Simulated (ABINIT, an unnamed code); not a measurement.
**CsCaH3 (Pm-3m): response to strain, field and displacements**

Wanted: the second derivatives of the energy of CsCaH3 (Pm-3m) by strain, field and displacement.

Calculated with ABINIT 10.8.3; DFT LDA, scalar-relativistic, plane waves, PseudoDojo norm-conserving pseudopotentials.

This is a report of a sequence of runs, with most program output left out.

## (1) The starting structure

Symmetry: Pm-3m, No. 221, cubic system. Conventional cell: a = 4.468 Å, b = 4.468 Å, c = 4.468 Å, α = 90.00°, β = 90.00°, γ = 90.00°. Nearest to Cs lie 12 H at 3.16 Å. Nearest to Ca lie 6 H at 2.23 Å. H has 2 Ca at 2.23 Å and 8 H at 3.16 Å and 4 Cs at 3.16 Å nearest. Farther neighbours are not listed.

## (2) Relaxation

The harmonic expansion needs vanishing forces, and a free crystal bears no stress, so cell and atoms are brought to rest. Stress is more sensitive to the basis than forces are: the last 3 Ha under the cutoff are smoothed with ecutsm.

The starting cell comes from a relaxation made beforehand in the unnamed code (LDA, PseudoDojo NC).

relax.abi reads:

```
# relaxation
ionmov 2
optcell 2
dilatmx 1.08
ntime 40
tolmxf 1.0d-05
tolvrs 1.0d-14
prtwf 0
prtden 0
chksymtnons 0

# basis, mesh and filling
ecut 39.0
ecutsm 3.0
ngkpt 4 4 4
nshiftk 1
shiftk 0.0 0.0 0.0
istwfk *1
occopt 1
nband 11
nstep 100
diemac 9.0
prtebands 0
prtgsr 0
useylm 1

# cell and atoms
acell 3*1.0 Angstrom
rprim 
    4.467702543 0.0 0.0
    0.0 4.467702543 0.0
    0.0 0.0 4.467702543
ntypat 3
znucl 55 20 1
natom 5
typat 1 2 3 3 3
xred 
    0.0 0.0 0.0
    0.5 0.5 0.5
    0.5 0.0 0.5
    0.0 0.5 0.5
    0.5 0.5 0.0
pp_dirpath "./pseudo"
pseudos "Cs.upf, Ca.upf, H.upf"
```

On the command line:

```bash
> OMP_NUM_THREADS=1 mpirun -n 4 abinit relax.abi > relax.log
```

Little changed from the start: no atom moved by 0.005 Å and no cell edge by 0.1 %.

Read from the output:

```yaml
volume_per_atom: 17.83 Å³
pressure: 7.61e-7 GPa
```

## (3) Ground state

The response is built on these wavefunctions, so the potential is converged far more tightly than an energy would need. The mesh is shifted off Γ, since shifted meshes converge sums over the zone faster. ecutsm smooths the kinetic energy at the cutoff, which the strain response needs since the basis changes with the cell.

gs.abi reads:

```
# ground state
tolvrs 1.0d-16
prtden 1
prtwf 1

# basis, mesh and filling
ecut 39.0
ecutsm 3.0
ngkpt 4 4 4
nshiftk 1
shiftk 0.5 0.5 0.5
istwfk *1
occopt 1
nband 11
nstep 100
diemac 9.0
prtebands 0
prtgsr 0
useylm 1

# cell and atoms
acell 3*1.0 Angstrom
rprim 
    4.467398502 0.0 0.0
    0.0 4.467398502 0.0
    0.0 0.0 4.467398502
ntypat 3
znucl 55 20 1
natom 5
typat 1 2 3 3 3
xred 
    0.0 0.0 0.0
    0.5 0.5 0.5
    0.5 0.0 0.5
    0.0 0.5 0.5
    0.5 0.5 0.0
pp_dirpath "./pseudo"
pseudos "Cs.upf, Ca.upf, H.upf"
```

On the command line:

```bash
> OMP_NUM_THREADS=1 mpirun -n 4 abinit gs.abi > gs.log
```

This step gave:

```
pressure : -0.01082 GPa
```

The cell stands at -0.011 GPa, close enough for phonons.

## (4) The gap at rest

Empty bands on the ground state's density check that the gap assumed so far is there in this cell.

gap.abi reads:

```
# empty bands on the ground state's density
iscf -2
getden_filepath "gso_DEN"
tolwfr 1.0d-12
nbdbuf 2
prtwf 0

# basis, mesh and filling
ecut 39.0
ecutsm 3.0
ngkpt 4 4 4
nshiftk 1
shiftk 0.0 0.0 0.0
istwfk *1
occopt 1
nband 15
nstep 100
diemac 9.0
prtebands 0
prtgsr 0
useylm 1

# cell and atoms
acell 3*1.0 Angstrom
rprim 
    4.467398502 0.0 0.0
    0.0 4.467398502 0.0
    0.0 0.0 4.467398502
ntypat 3
znucl 55 20 1
natom 5
typat 1 2 3 3 3
xred 
    0.0 0.0 0.0
    0.5 0.5 0.5
    0.5 0.0 0.5
    0.0 0.5 0.5
    0.5 0.5 0.0
pp_dirpath "./pseudo"
pseudos "Cs.upf, Ca.upf, H.upf"
```

On the command line:

```bash
> OMP_NUM_THREADS=1 mpirun -n 4 abinit gap.abi > gap.log
```

Numbers from this step:

- gap on the k-mesh: 2.668 eV

In this cell the gap on the mesh is 2.7 eV, direct, so fixed occupations hold.

## (5) Linear response at Γ

The derivative of the wavefunctions by k comes first, since the response to a field is built on it; then the field and the displacements that symmetry doesn't supply are solved at q = 0. Strain perturbations add the elastic tensor; with an inversion centre the piezoelectric one vanishes.

It reads the wavefunctions written in step 3.

dfpt_gamma.abi reads:

```
ndtset 2

# common to the responses
getwfk_filepath "gso_WFK"
kptopt 2
nqpt 1
qpt 0.0 0.0 0.0
asr 0
chneut 0

# d/dk
rfelfd1 2
rfdir1 1 1 1
iscf1 -3
tolwfr1 1.0d-20

# displacements, field, strain
rfphon2 1
rfatpol2 1 5
rfdir2 1 1 1
rfelfd2 3
getddk2 1
rfstrs2 3
tolvrs2 1.0d-10
prtwf2 0

# basis, mesh and filling
ecut 39.0
ecutsm 3.0
ngkpt 4 4 4
nshiftk 1
shiftk 0.5 0.5 0.5
istwfk *1
occopt 1
nband 11
nstep 100
diemac 9.0
prtebands 0
prtgsr 0
useylm 1

# cell and atoms
acell 3*1.0 Angstrom
rprim 
    4.467398502 0.0 0.0
    0.0 4.467398502 0.0
    0.0 0.0 4.467398502
ntypat 3
znucl 55 20 1
natom 5
typat 1 2 3 3 3
xred 
    0.0 0.0 0.0
    0.5 0.5 0.5
    0.5 0.0 0.5
    0.0 0.5 0.5
    0.5 0.5 0.0
pp_dirpath "./pseudo"
pseudos "Cs.upf, Ca.upf, H.upf"
```

On the command line:

```bash
> OMP_NUM_THREADS=1 mpirun -n 4 abinit dfpt_gamma.abi > dfpt_gamma.log
```

This step gave:

| Property | Result |
| --- | --- |
| miss of the charge sum rule | 4.39e-4 e |
| largest acoustic frequency at the zone centre before the sum rule | 0.74 cm⁻¹ |
| highest optical zone-centre mode (no LO-TO term) | 1110 cm⁻¹ |
| lowest optical zone-centre mode | 117.4 cm⁻¹ |
| mean high-frequency dielectric constant | 3.847 |
| largest Born charge in size (third of the trace) | 1.927 e |

Born charge (rows field, columns displacement), before the sum rule (e), principal values of the symmetric part by kind of site:

```tsv
atom	atoms with these values	low	middle	high	mean
Cs1	1	1.09	1.09	1.09	1.09
Ca2	1	1.93	1.93	1.93	1.93
H3	3	-1.09	-0.96	-0.96	-1.01
```

In full for Ca2:

```
1.93 0.00 0.00
0.00 1.93 0.00
0.00 0.00 1.93
```

High-frequency dielectric tensor:

```
3.85 0.00 0.00
0.00 3.85 0.00
0.00 0.00 3.85
```

The acoustic modes at Γ come out as far as 0.7 cm⁻¹ from zero, where they should vanish, a small numerical error; the Born charges miss their sum rule by 4.4e-4 e, which is good.

## (6) Zone-centre analysis

anaddb reads the merged derivatives, imposes the acoustic sum rule and charge neutrality, and adds the LO-TO term along chosen directions. Relaxed-ion constants follow from the clamped ones, the internal strain and the force constants.

anaddb.abi reads:

```
ddb_filepath "gamma_DDB"
output_file "anaddb.abo"
outdata_prefix "anaddb"
asr 1
chneut 1
enunit 2
eivec 1
nph1l 1
qph1l 0.0 0.0 0.0 1.0
dieflag 3
nph2l 3
qph2l 
    1.0 0.0 0.0 0.0
    0.0 0.0 1.0 0.0
    1.0 1.0 1.0 0.0
elaflag 3
instrflag 1
```

mrgddb.in reads:

```
gamma_DDB
merged
2
dfpt_gammao_DS2_DDB
gso_DDB
```

On the command line:

```bash
> mrgddb < mrgddb.in > mrgddb.log
> OMP_NUM_THREADS=1 anaddb anaddb.abi > anaddb.log
```

This step gave:

| Item | Value |
| --- | --- |
| mean static dielectric constant | 9.774 |
| highest mode moved by the LO-TO term | 1195 cm⁻¹ |

No LO-TO term; unit eigenvectors of the mass-weighted matrix, from anaddb's displacements. Modes at Γ, with each element's share of the kinetic energy:

```tsv
mode	frequency (cm⁻¹)	symmetry	Cs %	Ca %	H %
1	0.0	acoustic	76	23	2
2	0.0	acoustic	76	23	2
3	0.0	acoustic	76	23	2
4	117.4	T1u	24	73	2
5	117.4	T1u	24	73	2
6	117.4	T1u	24	73	2
7	435.4	T2u	0	0	100
8	435.4	T2u	0	0	100
9	435.4	T2u	0	0	100
10	463.7	T1u	0	2	98
11	463.7	T1u	0	2	98
12	463.7	T1u	0	2	98
13	1110.2	T1u	0	2	98
14	1110.2	T1u	0	2	98
15	1110.2	T1u	0	2	98
```

Displacements in mode 4 (117.4 cm⁻¹), the largest set to 1:
```
Cs1  0.00  0.00 -0.32
Ca2  0.00  0.00  1.00
H3   0.00  0.00  0.53
H4   0.00  0.00  0.53
H5   0.00  0.00  0.87
```

Displacements in mode 13 (1110.2 cm⁻¹), the largest set to 1:
```
Cs1  0.00  0.00  0.00
Ca2  0.00  0.00  0.02
H3   0.00  0.00  0.05
H4   0.00  0.00  0.05
H5   0.00  0.00 -1.00
```

Trace of the oscillator strength, degenerate modes summed. Lines of the infrared spectrum (strongest = 100):

```tsv
position (cm⁻¹)	lines merged	IR intensity, relative
117	3	0.1
435	3	0.0
464	3	100
1110	3	49
```

Static dielectric tensor (ions relaxed, fixed cell):

```
9.77 0.00 0.00
0.00 9.77 0.00
0.00 0.00 9.77
```

C, clamped ions (GPa):

```
61.73 11.54 11.54  0.00  0.00  0.00
11.54 61.73 11.54  0.00  0.00  0.00
11.54 11.54 61.73  0.00  0.00  0.00
 0.00  0.00  0.00 21.02  0.00  0.00
 0.00  0.00  0.00  0.00 21.02  0.00
 0.00  0.00  0.00  0.00  0.00 21.02
```

C, relaxed ions (GPa):

```
61.73 11.54 11.54  0.00  0.00  0.00
11.54 61.73 11.54  0.00  0.00  0.00
11.54 11.54 61.73  0.00  0.00  0.00
 0.00  0.00  0.00 21.02  0.00  0.00
 0.00  0.00  0.00  0.00 21.02  0.00
 0.00  0.00  0.00  0.00  0.00 21.02
```

The rule moves no optical mode by more than 0.1 cm⁻¹.

## (7) Finite strains in the unnamed code

Finite strains of the cell give the same constants by another road.

This step: DFT LDA, scalar-relativistic, plane waves, PseudoDojo norm-conserving pseudopotentials (unnamed code).

input.yaml reads:

```yaml
crystal:
  lattice:
    - [4.4673985019, 0.0, 0.0]
    - [0.0, 4.4673985019, 0.0]
    - [0.0, 0.0, 4.4673985019]
  atoms:
    - { symbol: Cs, position: [0.0, 0.0, 0.0] }
    - { symbol: Ca, position: [0.5, 0.5, 0.5] }
    - { symbol: H, position: [0.5, 0.0, 0.5] }
    - { symbol: H, position: [0.0, 0.5, 0.5] }
    - { symbol: H, position: [0.5, 0.5, 0.0] }
kpoints:
  mp_grid: { grid: [4, 4, 4] }
hamiltonian:
  xc: lda
  pseudopotentials: { kind: nc, accuracy: standard }
scf:
  occupations: { method: fixed }
output:
  forces: true
  stress: true
  eigenvalues: true
basis:
  ecutwfc: 1061.244
elastic:
  mode: relaxed_ion
```

On the command line:

```bash
> dft run input.yaml --threads 4 --pin off --max-ram 8192MiB --backend cpu --events-out ev --progress --plain --runs-dir out
```

Wall time 5.4 s (4 threads); peak memory 0.55 GiB.

Numbers from this step:

| Quantity | Value |
| --- | --- |
| pressure | 0.002479 GPa |
| gap on the k-mesh | 2.667 eV |

The Voigt bulk modulus by finite strains is 28.34 GPa.

## (8) Side by side

The two runs side by side. Further quantities:

```tsv
quantity	ABINIT	unnamed code
C11 (GPa)	61.73	61.86
C12 (GPa)	11.54	11.57
C13 (GPa)	11.54	11.57
C22 (GPa)	61.73	61.86
C23 (GPa)	11.54	11.57
C33 (GPa)	61.73	61.86
C44 (GPa)	21.02	21.03
C55 (GPa)	21.02	21.03
C66 (GPa)	21.02	21.03
```

## (9) Outcome

| Quantity | Value |
| --- | --- |
| space group after relaxation | Pm-3m |
| volume per atom | 17.8 Å³ |
| highest optical zone-centre mode (no LO-TO term) | 1110 cm⁻¹ |
| lowest optical zone-centre mode | 117.4 cm⁻¹ |
| highest mode moved by the LO-TO term | 1195 cm⁻¹ |
| mean high-frequency dielectric constant | 3.85 |
| largest Born charge in size (third of the trace) | 1.93 e |
| mean static dielectric constant | 9.77 |
| C11, C33, C44, C12 (relaxed ions) | 61.73, 61.73, 21.02, 11.54 GPa |
| imaginary optical modes at the zone centre (no q mesh in this session) | none |

What this shows: CsCaH3 (Pm-3m) has a bulk modulus of 28.27 GPa (Voigt mean, relaxed ions). With an inversion centre the piezoelectric tensor vanishes by symmetry. At the LDA level the optical modes of CsCaH3 (Pm-3m) at the zone centre (no LO-TO term) run from 117 to 1110 cm⁻¹. Along the directions run, the highest mode that the macroscopic field moves lies at 1195 cm⁻¹. Lattice motion raises the mean dielectric constant from 3.847 to 9.774. Clamped and relaxed constants agree within 0.5 GPa. Strain response and finite strains agree within 0.2 % of the largest constant. These are harmonic frequencies at zero temperature: anharmonic shifts and linewidths and thermal expansion are left out. Spin-orbit coupling is left out, which can matter for the heavy elements here. The structure comes from a database by way of an earlier relaxation and need not be the phase that is stable at ambient conditions.

[Host names and launcher messages were left out of these logs when they were recorded.]

[Logs are printed without paths, hosts, clocks, repeated set-up lines and the standing remarks that a program may print on its own settings, such as how far it seeks lower states.]

[Hosts, paths, dates, database ids (printed as entryN), source tags and the programs' standing remarks are cut or masked in the printed files.]
